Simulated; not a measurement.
# Cost against accuracy in the optics of MoS2

Settings are changed, step by step, from a base run on MoS2.

Calculated with an electronic-structure code; DFT, PBE, plane-wave PAW, default files, scalar-relativistic, independent-particle optical response without local fields.

## (1) Starting point

The cell holds 3 atoms: 1 Mo and 2 S. Cell: a = 3.169 Å, b = 3.169 Å, c = 30.061 Å, α = 90.0°, β = 90.0°, γ = 120.0°. It derives from MoS2. One layer cut from layered MoS2. Vacuum lies along c. The height across the vacuum is the one that the program set for its solve, not the one typed.

As a file:

```cif
data_structure
_symmetry_space_group_name_H-M 'P 1'
_symmetry_Int_Tables_number 1
_cell_length_a 3.1690
_cell_length_b 3.1690
_cell_length_c 30.0606
_cell_angle_alpha 90.000
_cell_angle_beta 90.000
_cell_angle_gamma 120.000
_cell_volume 261.44
loop_
_atom_site_label
_atom_site_type_symbol
_atom_site_fract_x
_atom_site_fract_y
_atom_site_fract_z
_atom_site_occupancy
Mo1 Mo 0.00000 0.00000 0.31820 1
S2 S 0.66667 0.33333 0.26613 1
S3 S 0.66667 0.33333 0.37026 1
```

## (2) Relaxation

The structure was built or cut out here, so it is relaxed before any spectrum is computed.

This step: DFT, PBE, plane-wave PAW, default files, scalar-relativistic, relaxation.

input.yaml reads:

```yaml
crystal:
  lattice:
    - [3.169, 0.0, 0.0]
    - [-1.5845, 2.7444345, 0.0]
    - [0.0, 0.0, 19.130296]
  atoms:
    - { symbol: Mo, position: [0.0, 0.0, 0.5] }
    - { symbol: S, position: [0.66666667, 0.33333333, 0.41818485] }
    - { symbol: S, position: [0.66666667, 0.33333333, 0.58181515] }
  periodic: [true, true, false]
kpoints:
  mp_grid: { grid: [10, 10, 1] }
scf:
  occupations: { method: fermi_dirac, width: 0.05 }
hamiltonian:
  xc: pbe
  pseudopotentials: { kind: paw }
output:
  forces: true
  stress: true
relax:
  f_tol: 0.02
  max_steps: 50
  cell: {}
```

Started as:

```sh
> dft run input.yaml --threads 4 --pin off --max-ram 8192MiB --backend cpu --events-out ev --progress --plain --runs-dir out
```

Numbers of over 12 decimals in the logs are rounded to 6 here.

Output:

```text
[...]
F+E_penalty+E_count = -6762.81605587 eV   max|allowed force component| = 3.055e-4 eV/Å   (the final SCF, on the basis selected at the relaxed cell)
  cell:  # Å, volume = 264.0378 Å³
    - [3.184703, 0.0, 0.0]
    - [-1.592352, 2.758034, 0.0]
    - [0.0, 0.0, 30.060592]
  atoms:
    - { symbol: Mo, position: [-2.4671622953265834e-17, -4.934324549294137e-17, 0.318196] }
    - { symbol: S, position: [0.666667, 0.333333, 0.266211] }
    - { symbol: S, position: [0.666667, 0.333333, 0.370180] }
[key lines of the parts left out:]
SCF converged after 7 iterations
Free energy (F): -6762.816056 eV
Fermi energy:    -5.065393 eV
P = ½ c Tr σ = -0.0020 N/m
```

The job ended after 6.2 s (4 threads of Arm Neoverse V2, shared host; peak memory 0.49 GiB; 23 s of CPU time).

With the open boundary the program solves in a cell lengthened to 30.1 Å along the normal; volumes below are of that cell.

The steps of the relaxation:

| step | energy less that of the first step (eV) | largest force component (eV/Å) | volume (Å³) |
| --- | --- | --- | --- |
| 1 | 0.0000 | 0.0516 | 261.44 |
| 2 | -0.0019 | 0.0496 | 264.80 |
| 3 | -0.0022 | 0.0263 | 264.04 |
| 4 | -0.0023 | 0.0003 | 264.04 |
| 5* | -0.0023 | 0.0003 | 264.04 |

Relaxation steps marked * repeat the geometry before them on a plane-wave basis chosen anew for their cell, so energy and pressure can jump there.

Forces are held to the 12 operations that the run works with; a distortion that breaks them can't arise in this run.

| cell as run | before | after | change |
| --- | --- | --- | --- |
| a (Å) | 3.169 | 3.185 | +0.5 % |
| b (Å) | 3.169 | 3.185 | +0.5 % |

Final coordinates:

```
Mo S
1.0
     3.18470    0.00000    0.00000
    -1.59235    2.75803    0.00000
     0.00000    0.00000   30.06059
Mo S
1 2
Direct
  0.00000 0.00000 0.31820
  0.66667 0.33333 0.26621
  0.66667 0.33333 0.37018
```

The relaxation ends with a largest force component of 3.0e-4 eV/Å.

## (3) Spectrum

The spectrum is a sum over vertical transitions between filled and empty bands at the fixed density, so many empty bands are needed.

This step: DFT, PBE, plane-wave PAW, default files, scalar-relativistic, independent-particle optical response without local fields.

input.yaml reads:

```yaml
crystal:
  lattice:
    - [3.1847031989, 0.0, 0.0]
    - [-1.5923515995, 2.7580338738, 0.0]
    - [0.0, 0.0, 18.13]
  atoms:
    - { symbol: Mo, position: [0.0, 0.0, 0.5] }
    - { symbol: S, position: [0.6666666667, 0.3333333333, 0.4138068127] }
    - { symbol: S, position: [0.6666666667, 0.3333333333, 0.5861931873] }
kpoints:
  mp_grid: { grid: [10, 10, 1] }
scf:
  occupations: { method: fixed }
hamiltonian:
  xc: pbe
  pseudopotentials: { kind: paw }
output:
  optics:
    e_range: [0, 20]
    de: 0.05
    sigma: 0.15
    nscf_kmesh: { grid: [18, 18, 1] }
    bands: { spectra_wanted_up_to: 20 }
```

Output:

```text
[...]
Crystal: 3 atoms, lattice volume = 159.245 Å³
Basis set: ecut = 420 eV, 3121 PW (Γ)
Bands: 17, of which v1, the nominal top of the filled ones, is band 13 counted from 1 (12 counted from 0)
[...]
k-points: 14 of 100 (time reversal used)
[...]
SCF 1 converged in 9 iterations: F = -6762.816223 eV  dr2 = 3.95e-12
[...]
SCF converged after 9 iterations
Free energy (F): -6762.816223 eV
[...]
Fermi energy:    -0.496954 eV
[...]
(head of the table of spectra)
# eps_inf(xx yy zz) = 6.087236 6.087236 3.510694
# eps_inf_bands = all
# eps_inf_summed_bands(xx yy zz) = 6.074943 6.074943 3.499616
# eps_inf_completed(xx yy zz) = 6.087236 6.087236 3.510694
# k_sum = mesh_cells
# eps2_relative_error = 0.0005
# eps_inf_relative_error = 0.0038
# f_sum_n_eff(xx yy zz) = 20.546983 20.546983 20.711360 of n_electrons = 26.000000
# f_sum_n_eff_momentum_only(xx yy zz) = 22.069768 22.069768 22.143258
# n_bands = 67
# n_bands_set_by = photon_energy
# valid_up_to_ev = 26.874730
# evaluated_top_ev = 91.050000
# all_electron_strengths = true
# band_completion = completed
# lanczos_steps = 7
# wanted_up_to_ev = 20.000000
# change_inside_cells = 0.0010 (estimated)
```

Wall time 24 s (4 threads); peak memory 1 GiB; 93 s of CPU time.

Numbers from this step:

| Quantity | Value |
| --- | --- |
| static polarisability along x | 7.340 Å |
| onset (0.5 % absorbance, or the direct gap if higher) | 1.675 eV |
| strongest absorbance peak | 2.838 eV |
| peak absorbance | 27.34 % |
| least direct gap on the mesh | 1.675 eV |
| bands summed | 67 |
| spectra valid up to | 26.87 eV |
| program's estimate of the k-sum error in Im epsilon | 0.05 % |
| electrons in the f-sum | 20.55 |

The absorbance of the free sheet, E ∥ x or y has structure finer than the step of the table below, so its rows give means over 0.5 eV, whole bins alone (the curve runs from 0 to 20 eV). Peaks (eV: height): 2.85: 27.3, 4.35: 18.2, 6.25: 15.4, 10.75: 18.0.

Table of absorbance of the free sheet, E ∥ x or y by photon energy; means over each step:

photon energy (eV), absorbance of the free sheet, E ∥ x or y (%) and a bar:
```
      1.0        0.0 
      1.5        0.8 #
      2.0        4.5 #######
      2.5       13.4 ####################
      3.0       20.0 ##############################
      3.5       14.8 ######################
      4.0       15.2 #######################
      4.5       16.6 #########################
      5.0       15.3 #######################
      5.5       12.8 ###################
      6.0       14.8 ######################
      6.5       11.3 #################
      7.0        8.9 #############
      7.5        8.8 #############
      8.0        4.9 #######
      8.5        4.5 #######
      9.0        8.1 ############
      9.5        9.3 ##############
     10.0       11.8 ##################
     10.5       17.0 ##########################
     11.0       16.1 ########################
     11.5       12.4 ###################
     12.0       12.8 ###################
     12.5       11.0 #################
     13.0       10.2 ###############
     13.5        9.8 ###############
     14.0        9.0 #############
     14.5        7.8 ############
     15.0        7.8 ############
     15.5        6.5 ##########
     16.0        5.7 ########
     16.5        4.5 #######
     17.0        3.7 ######
     17.5        3.7 ######
     18.0        3.2 #####
     18.5        2.6 ####
     19.0        1.9 ###
     19.5        1.7 ##
```

## (4) Biaxial strain, x -2.0 %, y -2.0 %

Deforming the cell changes overlaps and with them gaps and oscillator strengths.

input.yaml, as its differences from that of step 3:

```diff
@@ -2,4 +2,4 @@
   lattice:
-    - [3.1847031989, 0.0, 0.0]
-    - [-1.5923515995, 2.7580338738, 0.0]
+    - [3.121009135, 0.0, 0.0]
+    - [-1.5605045675, 2.7028731963, 0.0]
     - [0.0, 0.0, 18.13]
```

Output:

```text
[...]
Crystal: 3 atoms, lattice volume = 152.939 Å³
Basis set: ecut = 420 eV, 2965 PW (Γ)
Bands: 17, of which v1, the nominal top of the filled ones, is band 13 counted from 1 (12 counted from 0)
[...]
k-points: 14 of 100 (time reversal used)
[...]
SCF 1 converged in 10 iterations: F = -6762.769704 eV  dr2 = 2.49e-13
[...]
SCF converged after 10 iterations
Free energy (F): -6762.769704 eV
[...]
Fermi energy:    -0.374583 eV
[...]
(head of the table of spectra)
# eps_inf(xx yy zz) = 5.917205 5.917205 3.561688
# eps_inf_bands = all
# eps_inf_summed_bands(xx yy zz) = 5.904683 5.904683 3.550365
# eps_inf_completed(xx yy zz) = 5.917205 5.917205 3.561688
# k_sum = mesh_cells
# eps2_relative_error = 0.0005
# eps_inf_relative_error = 0.0038
# f_sum_n_eff(xx yy zz) = 20.564408 20.564408 20.740845 of n_electrons = 26.000000
# f_sum_n_eff_momentum_only(xx yy zz) = 22.089841 22.089841 22.170714
# n_bands = 65
# n_bands_set_by = photon_energy
# valid_up_to_ev = 27.060854
# evaluated_top_ev = 90.700000
# all_electron_strengths = true
# band_completion = completed
# lanczos_steps = 7
# wanted_up_to_ev = 20.000000
# change_inside_cells = 0.0010 (estimated)
```

Run time: 23 s. Hardware: 4 threads; peak memory 0.99 GiB; 89 s of CPU time.

This step gave:

```
static polarisability along x                         : 7.094 Å
onset (0.5 % absorbance, or the direct gap if higher) : 1.877 eV
strongest absorbance peak                             : 2.849 eV
peak absorbance                                       : 26.31 %
least direct gap on the mesh                          : 1.877 eV
bands summed                                          : 65
spectra valid up to                                   : 27.06 eV
electrons in the f-sum                                : 20.56
```

The atoms keep their fractional positions in the strained cell; they aren't relaxed.

The absorbance of the free sheet has structure finer than the step of the table below, so its rows give means over 0.5 eV, whole bins alone (the curve runs from 0 to 20 eV). Peaks (eV: height): base run 2.85: 27.3, 4.35: 18.2, 6.25: 15.4, 10.75: 18.0; biaxial strain, x -2.0 %, y -2.0 % 2.85: 26.3, 3.75: 18.8, 4.45: 19.6, 10.85: 20.3, 12.30: 14.4.

The runs together. Absorbance of the free sheet against photon energy; means over each step:

| photon energy (eV) | base run (%) | biaxial strain, x -2.0 %, y -2.0 % (%) |
| --- | --- | --- |
| 1.0 | 0 | 0 |
| 1.5 | 0.809 | 0.0563 |
| 2.0 | 4.52 | 3.48 |
| 2.5 | 13.4 | 9.67 |
| 3.0 | 20.0 | 22.2 |
| 3.5 | 14.8 | 16.1 |
| 4.0 | 15.2 | 16.1 |
| 4.5 | 16.6 | 18.0 |
| 5.0 | 15.3 | 15.5 |
| 5.5 | 12.8 | 13.8 |
| 6.0 | 14.8 | 14.2 |
| 6.5 | 11.3 | 13.9 |
| 7.0 | 8.87 | 11.0 |
| 7.5 | 8.79 | 7.98 |
| 8.0 | 4.90 | 8.03 |
| 8.5 | 4.48 | 4.93 |
| 9.0 | 8.08 | 7.59 |
| 9.5 | 9.25 | 9.14 |
| 10.0 | 11.8 | 10.8 |
| 10.5 | 17.0 | 16.7 |
| 11.0 | 16.1 | 18.8 |
| 11.5 | 12.4 | 13.6 |
| 12.0 | 12.8 | 12.0 |
| 12.5 | 11.0 | 12.1 |
| 13.0 | 10.2 | 9.41 |
| 13.5 | 9.79 | 9.99 |
| 14.0 | 8.96 | 10.2 |
| 14.5 | 7.75 | 7.60 |
| 15.0 | 7.77 | 7.34 |
| 15.5 | 6.53 | 7.54 |
| 16.0 | 5.66 | 6.22 |
| 16.5 | 4.54 | 4.94 |
| 17.0 | 3.74 | 4.09 |
| 17.5 | 3.75 | 3.73 |
| 18.0 | 3.18 | 3.50 |
| 18.5 | 2.58 | 3.04 |
| 19.0 | 1.89 | 2.52 |
| 19.5 | 1.66 | 1.73 |

The static polarisability goes from 7.34 to 7.09 Å, the least direct gap goes from 1.68 to 1.88 eV, the onset goes from 1.68 to 1.88 eV and the strongest peak goes from 2.84 to 2.85 eV, at about the same cost.

## (5) Sum at the mesh points, 17×17×1

Without k·p interpolation the sum runs over the mesh points alone, as most programs do it; it is cheaper and noisier.

input.yaml, the sections that differ from step 4:

```yaml
crystal:
  lattice:
    - [3.1847031989, 0.0, 0.0]
    - [-1.5923515995, 2.7580338738, 0.0]
    - [0.0, 0.0, 18.13]
  atoms:
    - { symbol: Mo, position: [0.0, 0.0, 0.5] }
    - { symbol: S, position: [0.6666666667, 0.3333333333, 0.4138068127] }
    - { symbol: S, position: [0.6666666667, 0.3333333333, 0.5861931873] }
output:
  optics:
    e_range: [0, 20]
    de: 0.05
    sigma: 0.15
    nscf_kmesh: { grid: [17, 17, 1] }
    kdotp_interpolation: "off"
    bands: { spectra_wanted_up_to: 20 }
# kpoints, scf, hamiltonian: as in step 4
```

Output:

```text
[...]
Crystal: 3 atoms, lattice volume = 159.245 Å³
Basis set: ecut = 420 eV, 3121 PW (Γ)
Bands: 17, of which v1, the nominal top of the filled ones, is band 13 counted from 1 (12 counted from 0)
[...]
k-points: 14 of 100 (time reversal used)
[...]
SCF 1 converged in 9 iterations: F = -6762.816223 eV  dr2 = 3.95e-12
[...]
SCF converged after 9 iterations
Free energy (F): -6762.816223 eV
[...]
Fermi energy:    -0.496954 eV
[...]
(head of the table of spectra)
# eps_inf(xx yy zz) = 6.087492 6.087492 3.510696
# eps_inf_bands = all
# eps_inf_summed_bands(xx yy zz) = 6.075198 6.075198 3.499606
# eps_inf_completed(xx yy zz) = 6.087492 6.087492 3.510696
# k_sum = mesh_points (output.optics.kdotp_interpolation: off)
# eps_inf_relative_error = 0.0030
# f_sum_n_eff(xx yy zz) = 20.547269 20.547269 20.709929 of n_electrons = 26.000000
# f_sum_n_eff_momentum_only(xx yy zz) = 22.071442 22.071442 22.143738
# n_bands = 67
# n_bands_set_by = photon_energy
# valid_up_to_ev = 26.948019
# evaluated_top_ev = 90.850000
# all_electron_strengths = true
# band_completion = completed
# lanczos_steps = 7
# wanted_up_to_ev = 20.000000
```

Run time: 13 s. Hardware: 4 threads; peak memory 0.6 GiB.

Read-outs, printed or worked out from the files:

* static polarisability along x: 7.340 Å
* least direct gap on the mesh: 1.758 eV
* bands summed: 67
* spectra valid up to: 26.95 eV
* electrons in the f-sum: 20.55

The sum runs over mesh points 0.13 Å⁻¹ apart with no interpolation, so peaks are partly noise of the mesh and static values carry its error.

The absorbance of the free sheet has structure finer than the step of the table below, so its rows give means over 0.5 eV, whole bins alone (the curve runs from 0 to 20 eV). Peaks (eV: height): base run 2.85: 27.3, 4.35: 18.2, 6.25: 15.4, 10.75: 18.0; sum at the mesh points, 17×17×1 2.85: 27.4, 3.60: 18.5, 4.15: 17.7, 5.15: 16.7, 6.00: 15.7, 10.50: 18.2, 12.15: 15.1.

The runs together. The absorbance of the free sheet by photon energy; means over each step:

| photon energy (eV) | base run (%) | sum at the mesh points, 17×17×1 (%) |
| --- | --- | --- |
| 1.0 | 0 | 0 |
| 1.5 | 0.809 | 0.889 |
| 2.0 | 4.52 | 4.63 |
| 2.5 | 13.4 | 13.2 |
| 3.0 | 20.0 | 20.0 |
| 3.5 | 14.8 | 15.0 |
| 4.0 | 15.2 | 15.1 |
| 4.5 | 16.6 | 16.6 |
| 5.0 | 15.3 | 14.9 |
| 5.5 | 12.8 | 13.0 |
| 6.0 | 14.8 | 14.7 |
| 6.5 | 11.3 | 11.2 |
| 7.0 | 8.87 | 8.86 |
| 7.5 | 8.79 | 8.77 |
| 8.0 | 4.90 | 4.90 |
| 8.5 | 4.48 | 4.53 |
| 9.0 | 8.08 | 8.16 |
| 9.5 | 9.25 | 9.20 |
| 10.0 | 11.8 | 11.6 |
| 10.5 | 17.0 | 17.0 |
| 11.0 | 16.1 | 16.3 |
| 11.5 | 12.4 | 12.3 |
| 12.0 | 12.8 | 12.9 |
| 12.5 | 11.0 | 10.6 |
| 13.0 | 10.2 | 10.4 |
| 13.5 | 9.79 | 9.90 |
| 14.0 | 8.96 | 8.61 |
| 14.5 | 7.75 | 8.10 |
| 15.0 | 7.77 | 7.57 |
| 15.5 | 6.53 | 6.64 |
| 16.0 | 5.66 | 5.58 |
| 16.5 | 4.54 | 4.54 |
| 17.0 | 3.74 | 3.76 |
| 17.5 | 3.75 | 3.83 |
| 18.0 | 3.18 | 3.09 |
| 18.5 | 2.58 | 2.57 |
| 19.0 | 1.89 | 1.92 |
| 19.5 | 1.66 | 1.57 |

The static polarisability stays at 7.34 Å and the least direct gap goes from 1.68 to 1.76 eV, in 53 % of the base run's time.

## (6) One more variant

In this try the input is made faulty on purpose, to show what that does.

input.yaml, the sections that differ from step 5:

```yaml
scf:
  occupations: { method: fixed }
  max_iter: 60
output:
  optics:
    e_range: [0, 20]
    de: 0.05
    sigma: 0.03
    nscf_kmesh: { grid: [6, 6, 1] }
    bands: { spectra_wanted_up_to: 20 }
    kdotp_interpolation: "off"
# crystal, kpoints, hamiltonian: as in step 5
```

Output:

```text
[...]
Crystal: 3 atoms, lattice volume = 159.245 Å³
Basis set: ecut = 420 eV, 3121 PW (Γ)
Bands: 17, of which v1, the nominal top of the filled ones, is band 13 counted from 1 (12 counted from 0)
Symmetry: 12 space group operations
[...]
k-points: 14 of 100 (time reversal used)
[...]
SCF iter   1: F=—  HF=-6762.807986 eV  |F-HF|=—  |Δ(HF+E_count)|=         —  Δρ=3.15e-3  dr2=4.89e-3  ethr=1.77e-3  ⟨swp⟩=5.9  Hψ=1252  notcnv=0  defer=25
[...]
SCF iter   9: F=-6762.816223 eV  HF=-6762.816223 eV  |F-HF|=3.64e-12  |Δ(HF+E_count)|=   1.25e-9  Δρ=6.54e-8  dr2=3.95e-12  ethr=1.00e-12  ⟨swp⟩=6.0  Hψ=1353  notcnv=0
SCF 1 converged in 9 iterations: F = -6762.816223 eV  dr2 = 3.95e-12
[...]
NSCF: frozen V_eff on 7 k-points
[...]
WARN: output.optics: on 1 of the rows wanted, those up to 20.000 eV, the energy-loss function is not bounded in the bands left out, and is left empty along some axis. In full: what the bands over the 66 summed would add to eps1, eps2 and the energy-loss function is held between a lower and an upper bound (11 Lanczos steps). eps1, eps2 and their loss function (loss_summed_bands) are given on every row as the summed ba [...]
SCF converged after 9 iterations
Free energy (F): -6762.816223 eV
[...]
Internal energy: -6762.816223 eV  (E = F + TS)
E sigma→0 (E₀):  -6762.816223 eV
Fermi energy:    -0.496954 eV
[...]
--- Band table (eV; the first three rows and the last of 14) ---
  k-point 0: bands = [... 9 lower, -2.2623, -2.0016, -2.0016, -0.4970, 2.2566, 2.2566, 2.5043, 2.5043]
  k-point 1: bands = [... 9 lower, -2.8811, -2.2288, -1.6139, -0.5769, 2.0887, 2.1348, 2.3430, 2.5060]
  k-point 2: bands = [... 9 lower, -2.7208, -2.5433, -1.6432, -0.9446, 1.7037, 2.0055, 2.1589, 3.0231]
  k-point 13: bands = [... 9 lower, -3.9542, -3.4553, -2.5218, -0.6328, 1.2967, 2.5950, 2.8869, 4.2799]
```

Elapsed: 4.4 s, on 4 threads; peak memory 0.51 GiB; 15 s of CPU time.

In the SCF lines HF is the Harris–Foulkes energy and dr2 the Hartree energy of the density residual, in eV; the loop may stop once dr2 is under the threshold and the program's other checks hold. Hψ counts applications of the Hamiltonian.

The run finished. A setting was moved off its sound value on purpose, so it serves as a test and not as the result.

The fault put into the input: a coarse mesh summed at its points with narrow lines (output.optics.kdotp_interpolation = "off", output.optics.nscf_kmesh.grid = [6, 6, 1] and output.optics.sigma = 0.03).

The cure is to go back to the base run's input.

The static polarisability goes from 7.34 to 7.66 Å and the least direct gap stays at 1.68 eV, in 18 % of the base run's time. The lines are 0.03 eV wide here and 0.15 eV there, which moves peaks by itself.

The absorbance of the free sheet has structure finer than the step of the table below, so its rows give means over 0.5 eV, whole bins alone (the curve runs from 0 to 20 eV). Peaks (eV: height): sound run 2.85: 27.3, 4.35: 18.2, 6.25: 15.4, 10.75: 18.0; this run 2.70: 48.2, 3.70: 46.7, 5.05: 44.2, 7.60: 34.9, 9.20: 35.7, 10.05: 37.3, 10.80: 37.3.

The runs together. Table of absorbance of the free sheet by photon energy; means over each step:

| photon energy (eV) | sound run (%) | this run (%) |
| --- | --- | --- |
| 1.0 | 0 | 0 |
| 1.5 | 0.809 | 4.27 |
| 2.0 | 4.52 | 0.00586 |
| 2.5 | 13.4 | 10.5 |
| 3.0 | 20.0 | 14.9 |
| 3.5 | 14.8 | 16.0 |
| 4.0 | 15.2 | 4.11 |
| 4.5 | 16.6 | 13.1 |
| 5.0 | 15.3 | 16.3 |
| 5.5 | 12.8 | 8.94 |
| 6.0 | 14.8 | 13.7 |
| 6.5 | 11.3 | 9.31 |
| 7.0 | 8.87 | 5.82 |
| 7.5 | 8.79 | 9.56 |
| 8.0 | 4.90 | 3.96 |
| 8.5 | 4.48 | 2.89 |
| 9.0 | 8.08 | 9.19 |
| 9.5 | 9.25 | 5.17 |
| 10.0 | 11.8 | 10.7 |
| 10.5 | 17.0 | 10.6 |
| 11.0 | 16.1 | 19.3 |
| 11.5 | 12.4 | 6.27 |
| 12.0 | 12.8 | 11.6 |
| 12.5 | 11.0 | 11.7 |
| 13.0 | 10.2 | 9.32 |
| 13.5 | 9.79 | 10.3 |
| 14.0 | 8.96 | 9.04 |
| 14.5 | 7.75 | 7.88 |
| 15.0 | 7.77 | 7.62 |
| 15.5 | 6.53 | 5.42 |
| 16.0 | 5.66 | 5.82 |
| 16.5 | 4.54 | 3.89 |
| 17.0 | 3.74 | 4.28 |
| 17.5 | 3.75 | 2.59 |
| 18.0 | 3.18 | 3.04 |
| 18.5 | 2.58 | 3.57 |
| 19.0 | 1.89 | 1.86 |
| 19.5 | 1.66 | 1.41 |

[end of part 1 of 2]

[Logs are printed without paths, hosts, clocks, repeated set-up lines and the standing remarks that a program may print on its own settings, such as how far it seeks lower states.]

[Hosts, paths, dates, database ids (printed as entryN), source tags and the programs' standing remarks are cut or masked in the printed files.]
